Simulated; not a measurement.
# TiB2: the spin part of the Knight shift

Aim: the contact shift that conduction electrons give to the nuclei of TiB2, and how far it is converged.

Main program and level: unnamed code; DFT, PBE, plane-wave PAW, default files (PAW set soft_2), collinear spin, scalar-relativistic.

## Step 1: The structure

Symmetry: P6/mmm, No. 191, hexagonal system. The conventional cell has a = 3.029 Å, b = 3.029 Å, c = 3.228 Å, α = 90.00°, β = 90.00°, γ = 120.00°. Nearest to Ti lie 12 B at 2.38 Å. B has 3 B at 1.75 Å and 6 Ti at 2.38 Å nearest. Farther neighbours are not listed.

The cell is an entry of the Crystallography Open Database; it need not be the form that is stable at ambient conditions.

## Step 2: Applying a field to the spins

A field acting on the spins alone polarises the electrons at the Fermi level, and through exchange the cores. The spin density that this leaves at a nucleus gives the contact field (2μ₀/3) μB ρ_s, and its ratio to B is the isotropic contact shift K; the spin-dipolar anisotropy is not included. The field, 400 T, is far above laboratory fields so that the moment stands clear of numerical noise; it splits the spins by 46 meV, against a smearing of 100 meV. The net moment comes from states near the Fermi level, so the mesh must be dense.

File input.yaml:

```yaml
crystal:
  lattice:
    - [3.0292, 0.0, 0.0]
    - [-1.5146, 2.6233641531, 0.0]
    - [0.0, 0.0, 3.2284]
  atoms:
    - { symbol: Ti, position: [0.0, 0.0, 0.0] }
    - { symbol: B, position: [0.6666666667, 0.3333333333, 0.5] }
    - { symbol: B, position: [0.3333333333, 0.6666666667, 0.5] }
kpoints:
  mp_grid: { grid: [16, 16, 13] }
scf:
  lower_state_search: "off"
  occupations: { method: fermi_dirac, width: 0.1 }
  convergence: { dr2_threshold: 1.0e-10 }
hamiltonian:
  xc: pbe
output:
  efg:
    contact_densities: true
    quadrupole_moments_barn: { Ti: 0.302, B: 0.04059 }
  forces: false
  dos: { de: 0.02 }
  write_density: true
  write_potential: true
  elf: true
  volumetric_format: npy
magnetization:
  spin_polarized: true
  magnetic_field: 400
```

Run with:

```console
$ dft run input.yaml --threads 4 --pin off --max-ram 8192MiB --backend cpu --events-out ev --progress --plain --runs-dir out
```

Numbers of over 12 decimals in the logs are rounded to 6 here.

Output:

```text
[a pick of lines, long numbers rounded; other set-up, energy and force rows are left out]
Functional definition: PBE
Basis set: ecut = 420 eV, 503 PW (Γ)
Symmetry: 24 space group operations
k-points: 210 of 3328
SCF iter   1: F=—  HF=-2815.958275 eV  |F-HF|=—  |Δ(HF+E_count)|=         —  Δρ=5.30e-2 (↑5.27e-2 ↓5.30e-2)  dr2=4.63e0  dr2_m=1.48e-5  M=0.009 μB ∫|m|=0.009 μB  β_m=1.00  ethr=3.10e-3  ⟨swp⟩=4.5  Hψ=27885  notcnv=0
preconditioner: auto → none  [metal: Δε(μ)=0.014 eV  Ē_g=10.037 eV  σ=0.100 eV  W_gap=0.04  n_scr=8 (ndim 8)  ℏωp=23.2 eV  f_vac=0.000  D(μ)=0.37/eV (n_scr^D=0)  sad-step TF]
SCF iter   2: F=—  HF=-2815.081777 eV  |F-HF|=—  |Δ(HF+E_count)|=   8.76e-1  Δρ=2.93e-2 (↑2.93e-2 ↓2.93e-2)  dr2=1.48e0  dr2_m=3.96e-7  M=0.009 μB ∫|m|=0.009 μB  β_m=0.30  ethr=3.10e-3  ⟨swp⟩=2.8  Hψ=13982  notcnv=0  defer=45
SCF iter   3: F=—  HF=-2813.679798 eV  |F-HF|=—  |Δ(HF+E_count)|=    1.40e0  Δρ=4.99e-2 (↑4.99e-2 ↓2.97e-2)  dr2=1.71e-1  dr2_m=3.42e-1  M=1.116 μB ∫|m|=1.116 μB  ethr=3.10e-3  ⟨swp⟩=2.9  Hψ=10784  notcnv=0  defer=42
SCF iter   4: F=—  HF=-2814.576480 eV  |F-HF|=—  |Δ(HF+E_count)|=         —  Δρ=3.82e-2 (↑2.71e-2 ↓3.82e-2)  dr2=5.73e-2  dr2_m=2.33e-1  M=0.122 μB ∫|m|=0.204 μB  β_m=0.30  ethr=9.51e-4  ⟨swp⟩=1.3  Hψ=9306  notcnv=0  defer=55
SCF iter   5: F=—  HF=-2814.624031 eV  |F-HF|=—  |Δ(HF+E_count)|=   4.76e-2  Δρ=2.53e-2 (↑2.33e-2 ↓2.53e-2)  dr2=1.54e-2  dr2_m=1.33e-1  M=0.088 μB ∫|m|=0.158 μB  β_m=0.30  ethr=3.18e-4  ⟨swp⟩=3.0  Hψ=11290  notcnv=0  defer=59
SCF iter   6: F=—  HF=-2814.656557 eV  |F-HF|=—  |Δ(HF+E_count)|=   3.25e-2  Δρ=1.91e-2 (↑1.69e-2 ↓1.91e-2)  dr2=4.24e-3  dr2_m=7.43e-2  M=0.067 μB ∫|m|=0.127 μB  β_m=0.30  ethr=8.57e-5  ⟨swp⟩=2.5  Hψ=8693  notcnv=0  defer=57
SCF iter   7: F=—  HF=-2814.676750 eV  |F-HF|=—  |Δ(HF+E_count)|=   2.02e-2  Δρ=1.33e-2 (↑1.33e-2 ↓1.33e-2)  dr2=3.38e-4  dr2_m=4.17e-2  M=0.051 μB ∫|m|=0.101 μB  β_m=0.30  ethr=2.35e-5  ⟨swp⟩=2.0  Hψ=11320  notcnv=0  defer=56
SCF iter   8: F=—  HF=-2814.687385 eV  |F-HF|=—  |Δ(HF+E_count)|=   1.06e-2  Δρ=9.99e-3 (↑9.99e-3 ↓9.95e-3)  dr2=9.20e-6  dr2_m=2.34e-2  M=0.040 μB ∫|m|=0.082 μB  β_m=0.30  ethr=1.88e-6  ⟨swp⟩=2.2  Hψ=8091  notcnv=0  defer=56
SCF iter   9: F=—  HF=-2814.693005 eV  |F-HF|=—  |Δ(HF+E_count)|=   5.62e-3  Δρ=7.48e-3 (↑7.48e-3 ↓7.48e-3)  dr2=4.06e-6  dr2_m=1.32e-2  M=0.032 μB ∫|m|=0.066 μB  β_m=0.65  ethr=5.11e-8  ⟨swp⟩=2.6  Hψ=9934  notcnv=0  defer=55
SCF iter  10: F=—  HF=-2814.700303 eV  |F-HF|=—  |Δ(HF+E_count)|=   7.30e-3  Δρ=4.83e-4 (↑4.83e-4 ↓3.86e-4)  dr2=6.63e-6  dr2_m=4.40e-5  M=0.009 μB ∫|m|=0.014 μB  β_m=0.82  ethr=2.25e-8  ⟨swp⟩=3.3  Hψ=11947  notcnv=0  defer=54
SCF iter  11: F=—  HF=-2814.700363 eV  |F-HF|=—  |Δ(HF+E_count)|=         —  Δρ=4.15e-4 (↑4.15e-4 ↓1.82e-4)  dr2=4.12e-5  dr2_m=1.79e-5  M=0.008 μB ∫|m|=0.008 μB  β_m=0.82  ethr=2.25e-8  ⟨swp⟩=4.9  Hψ=25114  notcnv=0
SCF iter  12: F=—  HF=-2814.700420 eV  |F-HF|=—  |Δ(HF+E_count)|=   5.66e-5  Δρ=4.75e-4 (↑3.23e-4 ↓4.75e-4)  dr2=2.37e-4  dr2_m=1.78e-6  M=0.008 μB ∫|m|=0.008 μB  β_m=0.43  ethr=2.25e-8  ⟨swp⟩=2.0  Hψ=13201  notcnv=0  recentre
SCF iter  13: F=—  HF=-2814.700368 eV  |F-HF|=—  |Δ(HF+E_count)|=   5.17e-5  Δρ=2.27e-4 (↑2.27e-4 ↓9.54e-5)  dr2=1.15e-5  dr2_m=5.38e-6  M=0.008 μB ∫|m|=0.008 μB  β_m=0.59  ethr=2.25e-8  ⟨swp⟩=2.8  Hψ=10310  notcnv=0
SCF iter  14: F=—  HF=-2814.700365 eV  |F-HF|=—  |Δ(HF+E_count)|=   2.44e-6  Δρ=1.20e-5 (↑1.20e-5 ↓1.15e-5)  dr2=2.07e-10  dr2_m=3.25e-8  M=0.009 μB ∫|m|=0.009 μB  β_m=0.80  ethr=2.25e-8  ⟨swp⟩=2.6  Hψ=9721  notcnv=0
SCF iter  15: F=—  HF=-2814.700365 eV  |F-HF|=—  |Δ(HF+E_count)|=   5.44e-7  Δρ=3.49e-6 (↑3.16e-6 ↓3.49e-6)  dr2=1.50e-10  dr2_m=2.59e-9  M=0.009 μB ∫|m|=0.009 μB  β_m=0.90  ethr=1.00e-12  ⟨swp⟩=4.1  Hψ=18292  notcnv=0
SCF iter  16: F=-2814.700365 eV  HF=-2814.700365 eV  |F-HF|=4.64e-11  |Δ(HF+E_count)|=   3.98e-9  Δρ=2.95e-7 (↑2.95e-7 ↓2.81e-7)  dr2=7.01e-11  dr2_m=5.33e-12  M=0.009 μB ∫|m|=0.009 μB  β_m=0.77  ethr=1.00e-12  ⟨swp⟩=1.0  Hψ=18355  notcnv=0
SCF iter  17: F=-2814.700365 eV  HF=-2814.700365 eV  |F-HF|=4.55e-12  |Δ(HF+E_count)|=  2.36e-11  Δρ=8.54e-8 (↑8.07e-8 ↓8.54e-8)  dr2=1.08e-13  dr2_m=1.58e-12  M=0.009 μB ∫|m|=0.009 μB  β_m=0.89  ethr=1.00e-12  ⟨swp⟩=1.0  Hψ=16528  notcnv=0
SCF iter  18: F=-2814.700365 eV  HF=-2814.700365 eV  |F-HF|=0.00e0  |Δ(HF+E_count)|=  5.46e-12  Δρ=9.19e-9 (↑9.19e-9 ↓5.73e-9)  dr2=7.20e-15  dr2_m=1.19e-14  M=0.009 μB ∫|m|=0.009 μB  ethr=1.00e-12  ⟨swp⟩=1.0  Hψ=13440  notcnv=0
SCF converged after 18 iterations
Magnetization: 0.0087 μB (9.0043 up, 8.9957 down)
Absolute magnetization: 0.0087 μB (∫|ρ↑−ρ↓|, with the PAW one-centre terms)
Per-site moments (μB) at R_I (Å): [(0.00579255, 0.981744), (0.000117935, 0.721425), (0.000117935, 0.721425)]
Free energy (F): -2814.700365 eV
Fermi energy:    15.181274 eV
--- PAW observables at the nuclei: V_zz in 10²¹ V/m², potentials from the cell's mean, atoms counted from 1 ---
  atom   1  Ti V_zz =    +2.018554   η = 0.0000   by run symmetry: allowed   C_q = +14.7401 MHz
            electrostatic potential = -2532.978104 V   contact ρ = 56783.030552 e/Å³   contact ρ_s (e/Å³): all electrons -0.007258, valence +0.004879
  atom   2  B  V_zz =    +0.301322   η = 0.0000   by run symmetry: allowed   C_q = +0.2957 MHz
            electrostatic potential = -331.565551 V   contact ρ = 486.232566 e/Å³   contact ρ_s (e/Å³): all electrons -0.001389, valence -0.001217
  atom   3  B  V_zz =    +0.301322   η = 0.0000   by run symmetry: allowed   C_q = +0.2957 MHz
            electrostatic potential = -331.565551 V   contact ρ = 486.232566 e/Å³   contact ρ_s (e/Å³): all electrons -0.001389, valence -0.001217
--- Band table (eV; the first three rows and the last of 420) ---
  k-point 0 ↑: bands = ["-41.7771", "-18.1363", "-17.8227", "-17.8227", "1.6334", "12.5414", "12.5414", "12.8167", "13.0315", "17.0433", "17.0433", "18.8001", "18.8001", "20.9158"]
  k-point 1 ↑: bands = ["-41.7763", "-18.1480", "-17.8218", "-17.8218", "1.7123", "11.9328", "12.6039", "12.6039", "13.8321", "16.8398", "16.8398", "18.6628", "18.6628", "21.2230"]
  k-point 2 ↑: bands = ["-41.7740", "-18.1802", "-17.8192", "-17.8192", "1.9421", "10.9006", "12.7894", "12.7894", "14.6399", "16.3811", "16.3811", "18.2752", "18.2752", "21.9764"]
  k-point 209 ↓: bands = ["-41.6498", "-18.1754", "-18.0471", "-17.9983", "6.3232", "6.9399", "9.4699", "11.9499", "12.1064", "17.7045", "19.1980", "19.2898", "19.6634", "20.1079"]
```

Run time: 11 s. Hardware: 4 threads of Arm Neoverse N1, shared host; peak memory 0.43 GiB; 35 s of CPU time.

The moment is 0.00866 μB a cell, a spin susceptibility of 4.03 × 10⁻⁶ emu per mole of atoms. With 7.769 T for 1 e/Å³:

```
site  nucleus  contact shift (ppm)  from valence states  rest (mostly cores)
  Ti     47Ti                 -141                   95                 -236
   B      11B                  -27                  -24                 -3.3
```

The split depends on the files: semicore shells that they treat as valence count in the first part.

## Step 3: Is the response linear?

The shift is a ratio that holds only while the moment grows in step with the field, so the field is doubled.

Changes to input.yaml since step 2:

```diff
@@ -22,9 +22,4 @@
   forces: false
-  dos: { de: 0.02 }
-  write_density: true
-  write_potential: true
-  elf: true
-  volumetric_format: npy
 magnetization:
   spin_polarized: true
-  magnetic_field: 400
+  magnetic_field: 800
```

Output:

```text
[a pick of lines, long numbers rounded; other set-up, energy and force rows are left out]
[...]
Basis set: ecut = 420 eV, 503 PW (Γ)
[... 1 set-up line as in the run before ...]
k-points: 210 of 3328
[...]
SCF converged after 18 iterations
Magnetization: 0.0174 μB (9.0087 up, 8.9913 down)
Absolute magnetization: 0.0175 μB (∫|ρ↑−ρ↓|, with the PAW one-centre terms)
Per-site moments (μB) at R_I (Å): [(0.011631, 0.981744), (0.00023799, 0.721425), (0.00023799, 0.721425)]
Free energy (F): -2814.700666 eV
Fermi energy:    15.180410 eV
[...]
atom   1  Ti V_zz =    +2.017819   η = 0.0000   by run symmetry: allowed   C_q = +14.7348 MHz
[...]
atom   2  B  V_zz =    +0.301366   η = 0.0000   by run symmetry: allowed   C_q = +0.2958 MHz
[...]
atom   3  B  V_zz =    +0.301366   η = 0.0000   by run symmetry: allowed   C_q = +0.2958 MHz
[...]
```

It took 8.4 s on 4 threads; peak memory 0.42 GiB; 30 s of CPU time.

The moment goes from 0.00866 to 0.0174 μB, a factor of 2.01, and the shift of Ti from -141 to -142 ppm. The response is linear on all sites, to 3 % of the larger of shift and valence part or 3 ppm; the largest move is -1 ppm, on Ti.

## Step 4: How settled the numbers are

Each row names what differs in the settings from the first run, the PAW files staying the same unless named (PBE, default files (PAW set soft_2), mesh 16×16×13, fermi dirac smearing of 0.1 eV, cutoff 420 eV, 400 T). Shifts in ppm; times on 4 threads of Arm Neoverse N1, shared host.

```
            run   time  χ_s (10⁻⁶ emu/mol)    Ti    B
      first run   11 s                4.03  -141  -27
gaussian 0.1 eV  8.9 s                2.78   -98  -19
            LDA  7.9 s                3.99  -131  -22
 volume × 1.040  8.7 s                4.36  -154  -29
```

## Step 5: What came out

* 47Ti contact shift: -141 ppm
* 11B contact shift: -27 ppm
* spin susceptibility: 4.03 × 10⁻⁶ emu per mole of atoms

In words: The spin part of the Knight shift is -141 ppm on Ti and -27 ppm on B in the first run. For its size, with shifts under 60 ppm counted as 60, Ti moves most with the settings. Another form of smearing at the same width (gaussian) changes the shift of Ti by +43 ppm; it is narrower in effect than Fermi-Dirac smearing, so mesh noise enters. No row of the table has a finer mesh on this cell, so the value may still hold a sampling error. Another functional changes the shift of Ti by +10 ppm (LDA). Over the rows of this table on the first cell the shift spans -141 to -98 ppm on Ti and -27 to -19 ppm on B. On Ti the cores give a negative part that outweighs the valence part, as is usual where d states carry the induced moment. 1 further run of this session (failed, refused or on trial settings) is not shown. The orbital shift is left out; on d- and f-block metals such as Ti it can be large.

[Logs are printed without paths, hosts, clocks, repeated set-up lines and the standing remarks that a program may print on its own settings, such as how far it seeks lower states.]

[Hosts, paths, dates, database ids (printed as entryN), source tags and the programs' standing remarks are cut or masked in the printed files.]
